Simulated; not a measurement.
# Polarisability and absorbance of two-dimensional ZrSeS (model structure)

A sheet has no bulk dielectric constant, so the results for ZrSeS (model structure) are given per area. The structure is a model built here, which may or may not match a known phase.

Calculated with an electronic-structure code; DFT, PBE, plane-wave PAW, default files, scalar-relativistic, independent-particle optical response without local fields.

## Step 1: The starting structure

The cell holds 3 atoms: 1 Zr, 1 Se and 1 S. Cell: a = 3.611 Å, b = 3.611 Å, c = 29.845 Å, α = 90.0°, β = 90.0°, γ = 120.0°. All Ti replaced by Zr in a single layer of TiSeS. Vacuum lies along c. The height across the vacuum is the one that the program set for its solve, not the one typed.

## Step 2: Relaxation

Spectra hang on bond lengths, so the cell is first brought to its minimum.

This step: DFT, PBE, plane-wave PAW, default files, scalar-relativistic, relaxation.

input.yaml reads:

```yaml
crystal:
  lattice:
    - [3.61058387, 0.0, 0.0]
    - [-1.80529194, 3.12685736, 0.0]
    - [0.0, 0.0, 18.92030911]
  atoms:
    - { symbol: Zr, position: [0.0, 0.0, 0.49288607] }
    - { symbol: Se, position: [0.66666667, 0.33333333, 0.57988003] }
    - { symbol: S, position: [0.33333333, 0.66666667, 0.42011997] }
  periodic: [true, true, false]
kpoints:
  mp_grid: { grid: [7, 7, 1] }
scf:
  occupations: { method: fermi_dirac, width: 0.05 }
hamiltonian:
  xc: pbe
  pseudopotentials: { kind: paw }
output:
  forces: true
  stress: true
relax:
  f_tol: 0.02
  max_steps: 50
  cell: {}
```

The run is started by

```sh
$ dft run input.yaml --threads 4 --pin off --max-ram 8192MiB --backend cpu --events-out ev --progress --plain --runs-dir out
```

Numbers of over 12 decimals in the logs are rounded to 6 here.

Output:

```text
Warning: crystal.periodic: the lattice vector that does not repeat stood 0.000° off the slab's normal, 18.920 Å along it as the deck builds it. The run solves the slab on a vector along the normal, 29.845 Å long, with every atom where it was (on the deck's vector they left 15.90 Å outside them, and the widest stretch free of ions among them is 1.65 Å). A fractional position that the run reports is one of the run's ce [...]
crystal.periodic: the lattice vector that does not repeat stood 0.000° off the slab's normal, 18.920 Å along it as the deck builds it. The run solves the slab on a vector along the normal, 29.845 Å long, with every atom where it was (on the deck's vector they left 15.90 Å outside them, and the widest stretch free of ions among them is 1.65 Å). A fractional position that the run reports is one of the run's cell, which [...]
Engine: dft, x86_64-unknown-linux-gnu
Pseudopotentials: kind: paw
Pseudopotential: Zr, paw, valence charge 12, recommended cutoff 420 eV (normal), Zr.paw
Pseudopotential: Se, paw, valence charge 16, recommended cutoff 420 eV (normal), Se.paw
Pseudopotential: S, paw, valence charge 6, recommended cutoff 420 eV (normal), S.paw
Functional definition: PBE
  parameter kappa = 0.804
  parameter beta = 0.066725
  exchange = pbe_x(kappa = kappa, mu = beta*pi^2/3)
  correlation = pbe_c(beta = beta)
Crystal: 3 atoms, lattice volume = 336.948 Å³
Basis set: ecut = 420 eV, 6519 PW (Γ), exchange–correlation on 50×50×400 points (8 copies of the dense FFT grid, shifted against one another)
Bands: 21, of which v1, the nominal top of the filled ones, is band 17 counted from 1 (16 counted from 0)
Symmetry: 6 space group operations
Space group: P3m1 (ITA 156), of the structure as read, at distance tolerance 7.0e-5 Å
k-points: 8 of 49 (time reversal used)
Non-local potential: Zr, projectors of the file, l = 0: 3, l = 1: 2, l = 2: 2, l = 3: 2
Non-local potential: Se, projectors of the file, l = 0: 2, l = 1: 2, l = 2: 3, l = 3: 1
Non-local potential: S, projectors of the file, l = 0: 2, l = 1: 2, l = 2: 2
PAW form: soft (Blöchl's): semilocal exchange-correlation on the pseudo side does not see the compensation charge
PAW one-centre angular grid: Zr, 590 points (default); XC on 64 Gauss nodes
PAW one-centre angular grid: Se, 590 points (default); XC on 64 Gauss nodes
PAW one-centre angular grid: S, 110 points (default); XC on 64 Gauss nodes
Initial density: superposition of atomic densities (neutral atoms: chi_scale 0, normalization atom), corrected by the library's trained network
Initial wavefunctions: pseudopotential atomic-orbital guess
Functional: x = pbe(κ = 0.804, μ = 0.219515), c = pbe(β = 0.066725)
SCF iter   1: F=—  HF=-10559.224380 eV  |F-HF|=—  |Δ(HF+E_count)|=         —  Δρ=1.07e-3  dr2=3.43e-2  ethr=1.77e-3  ⟨swp⟩=12.2  Hψ=1253  notcnv=0
preconditioner: auto → none  [insulator: Δε(μ)=0.502 eV  Ē_g=7.877 eV  σ=0.050 eV  W_gap=0.98  n_scr=16 (ndim 8)  ℏωp=8.1 eV  f_vac=0.773  D(μ)=0.04/eV (n_scr^D=0)  ε∞_Penn≈2.1]
SCF iter   2: F=—  HF=-10559.270505 eV  |F-HF|=—  |Δ(HF+E_count)|=   4.61e-2  Δρ=3.42e-3  dr2=5.16e-1  ethr=1.01e-4  ⟨swp⟩=4.5  Hψ=453  notcnv=0
preconditioner: auto → LDOS  [insulator: Δε(μ)=0.310 eV  Ē_g=7.860 eV  σ=0.050 eV  W_gap=0.90  n_scr=16 (ndim 8)  ℏωp=8.1 eV  f_vac=0.773  D(μ)=0.23/eV (n_scr^D=2)  ε∞_Penn≈2.1  β→1.0]
SCF iter   3: F=—  HF=-10559.221996 eV  |F-HF|=—  |Δ(HF+E_count)|=   4.85e-2  Δρ=4.85e-4  dr2=1.99e-3  ethr=1.01e-4  ⟨swp⟩=4.6  Hψ=387  notcnv=0
SCF iter   4: F=—  HF=-10559.221531 eV  |F-HF|=—  |Δ(HF+E_count)|=   4.64e-4  Δρ=1.11e-4  dr2=1.07e-4  ethr=5.85e-6  ⟨swp⟩=3.0  Hψ=347  notcnv=0
SCF iter   5: F=—  HF=-10559.221583 eV  |F-HF|=—  |Δ(HF+E_count)|=   5.20e-5  Δρ=6.25e-5  dr2=6.26e-5  ethr=3.15e-7  ⟨swp⟩=3.1  Hψ=336  notcnv=0
SCF iter   6: F=—  HF=-10559.221540 eV  |F-HF|=—  |Δ(HF+E_count)|=   4.31e-5  Δρ=1.68e-5  dr2=1.45e-6  ethr=1.84e-7  ⟨swp⟩=2.6  Hψ=244  notcnv=0
SCF iter   7: F=—  HF=-10559.221541 eV  |F-HF|=—  |Δ(HF+E_count)|=   4.40e-7  Δρ=6.31e-6  dr2=3.89e-7  ethr=4.27e-9  ⟨swp⟩=3.5  Hψ=398  notcnv=0
SCF iter   8: F=-10559.221541 eV  HF=-10559.221541 eV  |F-HF|=1.10e-8  |Δ(HF+E_count)|=   5.02e-8  Δρ=1.33e-6  dr2=1.59e-8  ethr=2.94e-10  ⟨swp⟩=5.0  Hψ=870  notcnv=0
SCF 1 converged in 8 iterations: F = -10559.221541 eV  dr2 = 1.59e-8
  greatest PAW one-centre occupation: 1.000 electrons in one spin orbital (limit 2), on the Se atom at site 1 (counted from 0), in its partial waves of l = 2
relax step   1: F+E_penalty+E_count = -10559.22154081 eV  Δ(F+E_penalty+E_count) = +0.000e0 eV  max|allowed force component| = 8.375e-1 eV/Å  Δτ_max = 0.0000 Å  P = +5.239 N/m  Ω = 336.948 Å³  fix = [c, alpha, beta]  reactions: c +0.000 N/m  (8 SCF iters, dr2 threshold 1.00e-7 eV, accepted)
Crystal: 3 atoms, lattice volume = 360.221 Å³
Basis set: ecut = 420 eV, 7107 PW (Γ), exchange–correlation on 50×50×400 points (8 copies of the dense FFT grid, shifted against one another)
Initial density: handed on by an earlier stage of this run
Initial wavefunctions: those handed on with the density
iter 1 solved again at ethr=8.10e-4 eV; its pass at ethr=3.10e-3 eV (dr2=2.75e-1 eV) is discarded
SCF iter   1: F=—  HF=-10559.355095 eV  |F-HF|=—  |Δ(HF+E_count)|=         —  Δρ=3.80e-3  dr2=2.80e-1  ethr=8.10e-4  ⟨swp⟩=2.0  Hψ=1238  notcnv=0
preconditioner: auto → none  [insulator: Δε(μ)=0.660 eV  Ē_g=7.519 eV  σ=0.050 eV  W_gap=1.00  n_scr=16 (ndim 8)  ℏωp=7.8 eV  f_vac=0.770  D(μ)=0.01/eV (n_scr^D=0)  ε∞_Penn≈2.1]
SCF iter   2: F=—  HF=-10559.471298 eV  |F-HF|=—  |Δ(HF+E_count)|=   1.16e-1  Δρ=8.04e-3  dr2=1.39e0  ethr=8.10e-4  ⟨swp⟩=4.4  Hψ=383  notcnv=0  recentre
preconditioner: auto → LDOS  [insulator: Δε(μ)=0.143 eV  Ē_g=7.110 eV  σ=0.050 eV  W_gap=0.57  n_scr=16 (ndim 8)  ℏωp=7.8 eV  f_vac=0.769  D(μ)=0.83/eV (n_scr^D=6)  ε∞_Penn≈2.2  β→1.0]
SCF iter   3: F=—  HF=-10559.309333 eV  |F-HF|=—  |Δ(HF+E_count)|=   1.62e-1  Δρ=1.10e-3  dr2=1.90e-2  ethr=8.10e-4  ⟨swp⟩=3.6  Hψ=367  notcnv=0
SCF iter   4: F=—  HF=-10559.306066 eV  |F-HF|=—  |Δ(HF+E_count)|=   3.27e-3  Δρ=2.18e-4  dr2=2.02e-4  ethr=5.58e-5  ⟨swp⟩=2.8  Hψ=321  notcnv=0
SCF iter   5: F=—  HF=-10559.306085 eV  |F-HF|=—  |Δ(HF+E_count)|=   1.87e-5  Δρ=1.21e-4  dr2=3.20e-4  ethr=5.93e-7  ⟨swp⟩=3.2  Hψ=361  notcnv=0
SCF iter   6: F=—  HF=-10559.306058 eV  |F-HF|=—  |Δ(HF+E_count)|=   2.67e-5  Δρ=4.15e-5  dr2=1.11e-5  ethr=5.93e-7  ⟨swp⟩=2.5  Hψ=216  notcnv=0
SCF iter   7: F=—  HF=-10559.306056 eV  |F-HF|=—  |Δ(HF+E_count)|=   1.93e-6  Δρ=1.21e-5  dr2=2.73e-6  ethr=3.27e-8  ⟨swp⟩=3.4  Hψ=318  notcnv=0
[...]
Crystal: 3 atoms, lattice volume = 367.195 Å³
Basis set: ecut = 420 eV, 7215 PW (Γ), exchange–correlation on 50×50×400 points (8 copies of the dense FFT grid, shifted against one another)
iter 1 solved again at ethr=6.31e-5 eV; its pass at ethr=3.10e-3 eV (dr2=2.14e-2 eV) is discarded
SCF iter   1: F=—  HF=-10559.354461 eV  |F-HF|=—  |Δ(HF+E_count)|=         —  Δρ=1.73e-3  dr2=2.56e-2  ethr=6.31e-5  ⟨swp⟩=2.5  Hψ=1293  notcnv=0
preconditioner: auto → none  [insulator: Δε(μ)=0.815 eV  Ē_g=7.439 eV  σ=0.050 eV  W_gap=1.00  n_scr=16 (ndim 8)  ℏωp=7.8 eV  f_vac=0.776  D(μ)=0.00/eV (n_scr^D=0)  ε∞_Penn≈2.1]
SCF iter   2: F=—  HF=-10559.359493 eV  |F-HF|=—  |Δ(HF+E_count)|=   5.03e-3  Δρ=1.83e-3  dr2=6.77e-2  ethr=6.31e-5  ⟨swp⟩=3.9  Hψ=330  notcnv=0  recentre
SCF iter   3: F=—  HF=-10559.351244 eV  |F-HF|=—  |Δ(HF+E_count)|=   8.25e-3  Δρ=9.35e-4  dr2=1.28e-2  ethr=6.31e-5  ⟨swp⟩=3.6  Hψ=314  notcnv=0  defer=1
SCF iter   4: F=—  HF=-10559.349972 eV  |F-HF|=—  |Δ(HF+E_count)|=   1.27e-3  Δρ=5.66e-4  dr2=2.14e-3  ethr=3.75e-5  ⟨swp⟩=2.5  Hψ=255  notcnv=0
SCF iter   5: F=—  HF=-10559.349766 eV  |F-HF|=—  |Δ(HF+E_count)|=   2.06e-4  Δρ=1.73e-4  dr2=5.66e-5  ethr=6.30e-6  ⟨swp⟩=2.4  Hψ=237  notcnv=0
SCF iter   6: F=—  HF=-10559.349712 eV  |F-HF|=—  |Δ(HF+E_count)|=   5.35e-5  Δρ=4.16e-5  dr2=1.66e-5  ethr=1.67e-7  ⟨swp⟩=3.4  Hψ=361  notcnv=0
SCF iter   7: F=-10559.349711 eV  HF=-10559.349711 eV  |F-HF|=3.00e-8  |Δ(HF+E_count)|=   1.21e-6  Δρ=9.89e-6  dr2=2.13e-7  ethr=8.82e-10  ⟨swp⟩=6.2  Hψ=947  notcnv=0
SCF 3 converged in 7 iterations: F = -10559.349711 eV  dr2 = 2.13e-7
relax step   3: F+E_penalty+E_count = -10559.34971079 eV  Δ(F+E_penalty+E_count) = -4.365e-2 eV  max|allowed force component| = 8.722e-2 eV/Å  Δτ_max = 0.0939 Å  P = -0.403 N/m  Ω = 367.195 Å³  energy of the carried Pulay correction = -7.045e-4 eV  fix = [c, alpha, beta]  reactions: c -0.000 N/m  (7 SCF iters, dr2 threshold 3.00e-7 eV, accepted)
[...]
relax step   4: F+E_penalty+E_count = -10559.35307779 eV  Δ(F+E_penalty+E_count) = -3.367e-3 eV  max|allowed force component| = 2.598e-2 eV/Å  Δτ_max = 0.0171 Å  P = -0.041 N/m  Ω = 362.811 Å³  energy of the carried Pulay correction = -6.062e-4 eV  fix = [c, alpha, beta]  reactions: c -0.000 N/m  (7 SCF iters, dr2 threshold 3.00e-7 eV, accepted)
[...]
relax step   5: F+E_penalty+E_count = -10559.35314644 eV  Δ(F+E_penalty+E_count) = -6.865e-5 eV  max|allowed force component| = 4.745e-3 eV/Å  Δτ_max = 0.0023 Å  P = +0.006 N/m  Ω = 362.279 Å³  energy of the carried Pulay correction = -5.942e-4 eV  fix = [c, alpha, beta]  reactions: c +0.000 N/m  (6 SCF iters, dr2 threshold 4.22e-8 eV, accepted)
Basis set: ecut = 420 eV, 7131 PW (Γ), exchange–correlation on 54×54×400 points (8 copies of the dense FFT grid, shifted against one another)
Initial wavefunctions: pseudopotential atomic-orbital guess (no wavefunctions were taken with the density)
iter 1 solved again at ethr=9.16e-8 eV; its pass at ethr=3.10e-3 eV (dr2=3.11e-5 eV) is discarded
SCF iter   1: F=—  HF=-10559.344112 eV  |F-HF|=—  |Δ(HF+E_count)|=         —  Δρ=2.96e-4  dr2=8.51e-6  ethr=9.16e-8  ⟨swp⟩=5.9  Hψ=1888  notcnv=0
preconditioner: auto → none  [insulator: Δε(μ)=0.773 eV  Ē_g=7.505 eV  σ=0.050 eV  W_gap=1.00  n_scr=16 (ndim 8)  ℏωp=7.8 eV  f_vac=0.773  D(μ)=0.00/eV (n_scr^D=0)  ε∞_Penn≈2.1]
SCF iter   2: F=—  HF=-10559.350430 eV  |F-HF|=—  |Δ(HF+E_count)|=   6.32e-3  Δρ=1.48e-4  dr2=2.90e-6  ethr=2.50e-8  ⟨swp⟩=3.2  Hψ=293  notcnv=0
SCF iter   3: F=—  HF=-10559.353088 eV  |F-HF|=—  |Δ(HF+E_count)|=   2.66e-3  Δρ=5.94e-5  dr2=1.74e-5  ethr=8.54e-9  ⟨swp⟩=4.1  Hψ=335  notcnv=0  recentre
SCF iter   4: F=—  HF=-10559.353513 eV  |F-HF|=—  |Δ(HF+E_count)|=   4.25e-4  Δρ=3.31e-5  dr2=3.53e-6  ethr=8.54e-9  ⟨swp⟩=2.4  Hψ=222  notcnv=0
SCF iter   5: F=—  HF=-10559.353781 eV  |F-HF|=—  |Δ(HF+E_count)|=   2.69e-4  Δρ=6.19e-6  dr2=3.97e-8  ethr=8.54e-9  ⟨swp⟩=2.5  Hψ=217  notcnv=0
SCF iter   6: F=—  HF=-10559.353801 eV  |F-HF|=—  |Δ(HF+E_count)|=   1.97e-5  Δρ=1.94e-6  dr2=3.95e-8  ethr=1.17e-10  ⟨swp⟩=4.0  Hψ=371  notcnv=0
SCF iter   7: F=—  HF=-10559.353802 eV  |F-HF|=—  |Δ(HF+E_count)|=   1.08e-6  Δρ=7.19e-7  dr2=2.02e-9  ethr=1.16e-10  ⟨swp⟩=2.0  Hψ=220  notcnv=0
SCF iter   8: F=—  HF=-10559.353802 eV  |F-HF|=—  |Δ(HF+E_count)|=   3.45e-7  Δρ=1.51e-7  dr2=2.50e-10  ethr=5.94e-12  ⟨swp⟩=4.4  Hψ=404  notcnv=0
SCF iter   9: F=—  HF=-10559.353802 eV  |F-HF|=—  |Δ(HF+E_count)|=   2.82e-8  Δρ=5.58e-8  dr2=3.09e-11  ethr=1.00e-12  ⟨swp⟩=3.0  Hψ=260  notcnv=0
SCF iter  10: F=-10559.353802 eV  HF=-10559.353802 eV  |F-HF|=6.91e-11  |Δ(HF+E_count)|=   2.26e-9  Δρ=8.60e-9  dr2=2.16e-13  ethr=1.00e-12  ⟨swp⟩=9.0  Hψ=979  notcnv=0
SCF 6 converged in 10 iterations: F = -10559.353802 eV  dr2 = 2.16e-13
relax step   6: F+E_penalty+E_count = -10559.35380237 eV  Δ(F+E_penalty+E_count) = -6.559e-4 eV  max|allowed force component| = 4.821e-3 eV/Å  Δτ_max = 0.0000 Å  P = +0.009 N/m  Ω = 362.279 Å³  fix = [c, alpha, beta]  reactions: c +0.000 N/m  stress off target by 8.79e-3 N/m on what of the cell is left free  SCF on the basis re-selected at this cell (its energy is not comparable with the rows above)  (10 SCF iters)
basis re-selected at this cell: Δ(F+E_penalty+E_count) = -6.559e-4 eV, ΔP = +0.003 N/m vs the last step (what re-selecting the basis moved, of the pressure what is left beyond the Pulay correction that the steps carried, after the strain that the cell walked since its last selection, with what the two solves' SCF thresholds leave and, on support functions, any second-order correction that the steps lacked; it is no measure of the basis error at this ecutwfc). The dense FFT grid was sized anew with the basis: this SCF ran on 27×27×200 points, the steps before it on 25×25×200, so part of this shift can come from that change (see relax.cell in the input reference). [rest of the remark cut]
SCF converged after 10 iterations
Free energy (F): -10559.353802 eV
Harris-Foulkes:  -10559.353802 eV  (|F-HF|=6.91e-11)
Internal energy: -10559.353748 eV  (E = F + TS)
E sigma→0 (E₀):  -10559.353775 eV
Entropy (-TS):   -0.000055 eV (-0.018 meV/atom)
Fermi energy:    -5.512618 eV
--- Per-component energies (eV) ---
  E_band       = -1004.011202
  E_kinetic    = 557.394015
  E_local      = -55218.026791  (includes V_loc(G=0)·N_el)
  E_nonlocal   = -489.772025
  E_hartree    = 27194.163705
  E_xc         = -363.556205
  E_vxc        = -377.132920  (∫ρ·V_xc dr)
  E_paw        = -5464.554095  (= ΣΔE_a)
  E_vpaw       = 135.199656  (= ΣTr[D̂ρ^β])
  E_aug_tail   = -0.000569  (compensation charges beyond the density's cutoff)
  E_ewald      = 23224.998218
  E_smearing   = -0.000055  (= −TS)
  E_closure    = 0.000000  (closes the sum)
  Σ components = -10559.353802   (vs F -10559.353802, Δ=0.00e0)
--- Forces (eV/Å), atoms counted from 1 ---
  atom   1  Zr     0.00000000     0.00000000     0.00482050
  atom   2  Se     0.00000000    -0.00000000    -0.00214381
  atom   3  S     -0.00000000     0.00000000    -0.00267681
  max |Σ_I F_I| component: 1.18e-7 eV/Å
--- 2D stress c σ (N/m, compression-positive) ---
        0.008786       0.000000       0.000000
        0.000000       0.008786       0.000000
        0.000000       0.000000       0.000000
  P = ½ c Tr σ = 0.0088 N/m
--- Relaxed structure (5 steps of the walk, 5 accepted, 1 SCFs on fresh bases) ---
  F+E_penalty+E_count = -10559.35380237 eV   max|allowed force component| = 4.821e-3 eV/Å   (the final SCF, on the basis selected at the relaxed cell)
  cell:  # Å, volume = 362.2790 Å³
    - [3.743841, 2.9932937239908534e-9, 0]
    - [-1.871921, 3.242261, 0]
    - [0, 0, 29.845419]
  atoms:
    - { symbol: Zr, position: [-2.181969206100178e-19, -1.0909846030501033e-19, 0.312668] }
    - { symbol: Se, position: [0.666667, 0.333333, 0.367515] }
    - { symbol: S, position: [0.333333, 0.666667, 0.266223] }
```

Wall time 4 s (4 threads of AMD EPYC 9R45, shared host); peak memory 0.68 GiB.

With the open boundary the program solves in a cell lengthened to 29.8 Å along the normal; volumes below are of that cell.

Step by step:

| step | energy less that of the first step (eV) | largest force component (eV/Å) | volume (Å³) |
| --- | --- | --- | --- |
| 1 | 0.0000 | 0.8375 | 336.95 |
| 2 | -0.0845 | 0.8452 | 360.22 |
| 3 | -0.1282 | 0.0872 | 367.20 |
| 4 | -0.1315 | 0.0260 | 362.81 |
| 5 | -0.1316 | 0.0047 | 362.28 |
| 6* | -0.1323 | 0.0048 | 362.28 |

Relaxation steps marked * repeat the geometry before them on a plane-wave basis chosen anew for their cell, so energy and pressure can jump there.

Forces are held to the 6 operations that the run works with; a distortion that breaks them can't arise in this run.

| cell as run | before | after | change |
| --- | --- | --- | --- |
| a (Å) | 3.611 | 3.744 | +3.7 % |
| b (Å) | 3.611 | 3.744 | +3.7 % |

The relaxed structure:

```xyz
3
Lattice="3.7438 0.0000 0.0000 -1.8719 3.2423 0.0000 0.0000 0.0000 29.8454" Properties=species:S:1:pos:R:3
Zr    0.0000    0.0000    9.3317
Se    1.8719    1.0808   10.9686
S     0.0000    2.1615    7.9455
```

The relaxation ends with a largest force component of 0.0048 eV/Å.

(Continued in part 2 of 2.)

[Logs are printed without paths, hosts, clocks, repeated set-up lines and the standing remarks that a program may print on its own settings, such as how far it seeks lower states.]

[Hosts, paths, dates, database ids (printed as entryN), source tags and the programs' standing remarks are cut or masked in the printed files.]
